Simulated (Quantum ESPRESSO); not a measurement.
# PbF2 (Fluorocronite): functionals and potentials for phonons, part 2 of 2

Wanted: the same phonon run on PbF2 (Fluorocronite) at several levels.

Quantum ESPRESSO 7.5; DFT LDA, scalar-relativistic, plane waves, PseudoDojo norm-conserving pseudopotentials.

So far. Step 11 (Modes with the sum rule, PBE, PseudoDojo NC): With PBE and PseudoDojo NC the highest optical mode lies at 238 cm⁻¹, -9.0 % from the first level, in a cell 10.1 % larger. Step 14 (Modes along a direction of q (0 0 1)): The field moves one mode, from 100 to 310 cm⁻¹; the others stay.

The database entry behind the starting cell differs from later determinations by our own check (0.1 to 0.3 % short, probably kX units), so it need not match the best structure at ambient conditions.

### Step 17. Linear response at Γ, PBEsol, PseudoDojo NC

It starts from a fresh copy of the ground state of step 16.

ph.in reads:

```
phonons
&inputph
   prefix = 'x'
   outdir = './tmp'
   fildyn = 'g.dyn'
   tr2_ph = 1.0d-18
   epsil = .true.
/
0.000000000000 0.000000000000 0.000000000000
```

Run with:

```bash
$ OMP_NUM_THREADS=1 mpirun -n 4 ph.x -nk 4 -in ph.in > ph.out
```

The job ended after 2.9 min (4 MPI ranks of Intel Xeon at 2.70GHz, shared host).

Read from the output:

```yaml
miss_of_the_charge_sum_rule: 0.001030 e
largest_acoustic_frequency_at_the_zone_centre_before_the_sum_rule: -3.79 cm⁻¹
highest_optical_zone_centre_mode_no_lo_to_term: 250.2 cm⁻¹
lowest_optical_zone_centre_mode: 116.3 cm⁻¹
mean_high_frequency_dielectric_constant: 3.386
largest_born_charge_in_size_third_of_the_trace: 3.196 e
```

Born charge (rows field, columns displacement), before the sum rule (e), principal values of the symmetric part by kind of site:

```csv
atom,atoms with these values,low,middle,high,mean
Pb1,1,3.20,3.20,3.20,3.20
F2,2,-1.60,-1.60,-1.60,-1.60
```

In full for Pb1:

```
3.20 0.00 0.00
0.00 3.20 0.00
0.00 0.00 3.20
```

The acoustic modes at Γ come out as far as 3.8 cm⁻¹ from zero, where they should vanish, a small numerical error; the Born charges miss their sum rule by 0.0010 e, which is good.

### Step 18. Zone-centre analysis, PBEsol, PseudoDojo NC

dynmat.in reads:

```
&input
   fildyn = 'g.dyn'
   asr = 'simple'
   fileig = 'dynmat.eig'
   lperm = .true.
/
```

Run with:

```bash
$ dynmat.x -in dynmat.in > dynmat.out
```

The job ended after 0.68 s (1 thread).

Numbers from this step:

- lowest optical zone-centre mode: 116.4 cm⁻¹
- mean static dielectric constant: 25.91

Unit eigenvectors of the mass-weighted matrix after the sum rule; no LO-TO term. The modes at Γ (shares of kinetic energy by element, %):

```csv
mode,frequency (cm⁻¹),symmetry,Pb %,F %
1,0.0,acoustic,85,15
2,0.0,acoustic,84,16
3,0.0,acoustic,85,15
4,116.4,T1u,15,85
5,116.4,T1u,15,85
6,116.4,T1u,15,85
7,250.2,T2g,0,100
8,250.2,T2g,0,100
9,250.2,T2g,0,100
```

With PBEsol and PseudoDojo NC the highest optical mode lies at 250 cm⁻¹, -4.4 % from the first level, in a cell 4.6 % larger.

### Step 19. A frozen mode, PBEsol, PseudoDojo NC

frozen.in reads:

```
&control
   calculation = 'scf'
   prefix = 'x'
   outdir = './tmp'
   pseudo_dir = './pseudo'
   tprnfor = .true.
/
&system
   ibrav = 0
   nat = 3
   ntyp = 2
   ecutwfc = 84.0
   occupations = 'fixed'
   nbnd = 16
/
&electrons
   conv_thr = 1.0d-11
   mixing_beta = 0.7
   electron_maxstep = 100
/
ATOMIC_SPECIES
 Pb    207.2000  Pb.upf
 F      18.9984  F.upf
CELL_PARAMETERS angstrom
     0.000000000    2.949644429    2.949644429
     2.949644429    0.000000000    2.949644429
     2.949644429    2.949644429    0.000000000
ATOMIC_POSITIONS crystal
 Pb     0.000000000   0.000000000   0.000000000
 F      0.247545471   0.252454529   0.252630829
 F      0.752454529   0.747545471   0.747369171
K_POINTS automatic
 6 6 6 0 0 0
```

Run with:

```bash
$ OMP_NUM_THREADS=1 mpirun -n 4 pw.x -nk 4 -in frozen.in > frozen.out
```

It took 36 s on 4 MPI ranks; 2.3 min of CPU time.

Read from the output:

| Quantity | Value |
| --- | --- |
| gap on the k-mesh | 4.322 eV |
| frequency from the forces | 250.3 cm⁻¹ |
| frequency from linear response | 250.2 cm⁻¹ |

The forces give 250.3 cm⁻¹ against 250.2 cm⁻¹ from linear response after the sum rule.

### Step 20. A frozen mode, PBEsol, PseudoDojo NC

frozen.in: that of step 19 with these lines changed.

```diff
@@ -28,5 +28,5 @@
 ATOMIC_POSITIONS crystal
- Pb     0.000000000   0.000000000   0.000000000
- F      0.247545471   0.252454529   0.252630829
- F      0.752454529   0.747545471   0.747369171
+ Pb    -0.000571096  -0.000361409   0.000400695
+ F      0.253114175   0.251971183   0.247814705
+ F      0.753114175   0.751971183   0.747814705
 K_POINTS automatic
```

The job ended after 41 s (4 MPI ranks; 2.7 min of CPU time).

This step gave:

| Property | Result |
| --- | --- |
| gap on the k-mesh | 4.337 eV |
| frequency from the forces | 116.4 cm⁻¹ |
| frequency from linear response | 116.4 cm⁻¹ |

The forces give 116.4 cm⁻¹ against 116.4 cm⁻¹ from linear response after the sum rule.

### Step 21. Modes along a direction of q (0 0 1)

dynmat.in reads:

```
&input
   fildyn = 'g.dyn'
   asr = 'simple'
   fileig = 'dynmat.eig'
   q(1) = 0.0
   q(2) = 0.0
   q(3) = 1.0
/
```

Run with:

```bash
$ dynmat.x -in dynmat.in > dynmat.out
```

Wall time 0.69 s (1 thread).

This step gave:

- highest mode moved by the LO-TO term: 321.9 cm⁻¹

Zone-centre frequencies as printed; negative means imaginary. Modes:

```csv
mode,frequency (cm⁻¹)
1,0
2,0
3,0
4,116.4
5,116.4
6,250.2
7,250.2
8,250.2
9,321.9
```

The field moves one mode, from 116 to 322 cm⁻¹; the others stay.

### Step 22. The ladder

Simple sum rule. Levels:

```csv
functional,potentials,ecutwfc (Ry),k mesh,volume (Å³/atom),pressure (GPa),gap (eV),optical mode 1 (cm⁻¹),optical mode 2 (cm⁻¹),optical mode 3 (cm⁻¹),optical mode 4 (cm⁻¹),optical mode 5 (cm⁻¹),optical mode 6 (cm⁻¹),mean ε∞,CPU time (s)
LDA,PseudoDojo norm-conserving,84,6x6x6,16.35,-0.01,4.283,131.3,131.3,131.3,261.8,261.8,261.8,3.444,676.5
PBE,PseudoDojo norm-conserving,84,6x6x6,18,0,4.442,100.5,100.5,100.5,238.3,238.3,238.3,3.272,903.8
PBEsol,PseudoDojo norm-conserving,84,6x6x6,17.11,0,4.338,116.4,116.4,116.4,250.2,250.2,250.2,3.386,717.8
```

### Step 23. Summary of results

| Property | Result |
| --- | --- |
| space group after relaxation | Fm-3m |
| volume per atom | 16.4 Å³ |
| gap on the k-mesh | 4.28 eV |
| highest optical zone-centre mode (no LO-TO term) | 261.8 cm⁻¹ |
| lowest optical zone-centre mode | 131.3 cm⁻¹ |
| highest mode moved by the LO-TO term | 334.2 cm⁻¹ |
| mean high-frequency dielectric constant | 3.44 |
| largest Born charge in size (third of the trace) | 3.23 e |
| mean static dielectric constant | 22.3 |
| imaginary optical modes at the zone centre, first level (no q mesh in this session) | none |
| highest listed optical mode, LDA with PseudoDojo NC | 261.8 cm⁻¹ |
| highest listed optical mode, PBE with PseudoDojo NC | 238.3 cm⁻¹ |
| highest listed optical mode, PBEsol with PseudoDojo NC | 250.2 cm⁻¹ |

In words: Counted from their means, the levels span 9.6 % in volume and 9.4 % in the highest listed mode. Levels with a larger cell give a softer mode. ε∞ runs from 3.272 to 3.444 over the levels. At the LDA level the optical modes of PbF2 (Fluorocronite) at the zone centre (no LO-TO term) run from 131 to 262 cm⁻¹. Along the directions run, the highest mode that the macroscopic field moves lies at 334 cm⁻¹. Lattice motion raises the mean dielectric constant from 3.444 to 22.31. The Born charge of Pb is 3.227 e against a formal charge of +2: displacements drive charge along the bonds, a mark of mixed ionic and covalent bonding and of large LO-TO splittings. Of the 6 optical modes, 3 are infrared active alone and 3 are Raman active alone; inversion symmetry keeps the two sets apart. These are harmonic frequencies at zero temperature: anharmonic shifts and linewidths and thermal expansion are left out. Spin-orbit coupling is left out, which can matter for the heavy elements here.

[Host names and launcher messages were left out of these logs when they were recorded.]

[Logs are printed without paths, hosts, clocks, repeated set-up lines and the standing remarks that a program may print on its own settings, such as how far it seeks lower states.]

[Hosts, paths, dates, database ids (printed as entryN), source tags and the programs' standing remarks are cut or masked in the printed files.]
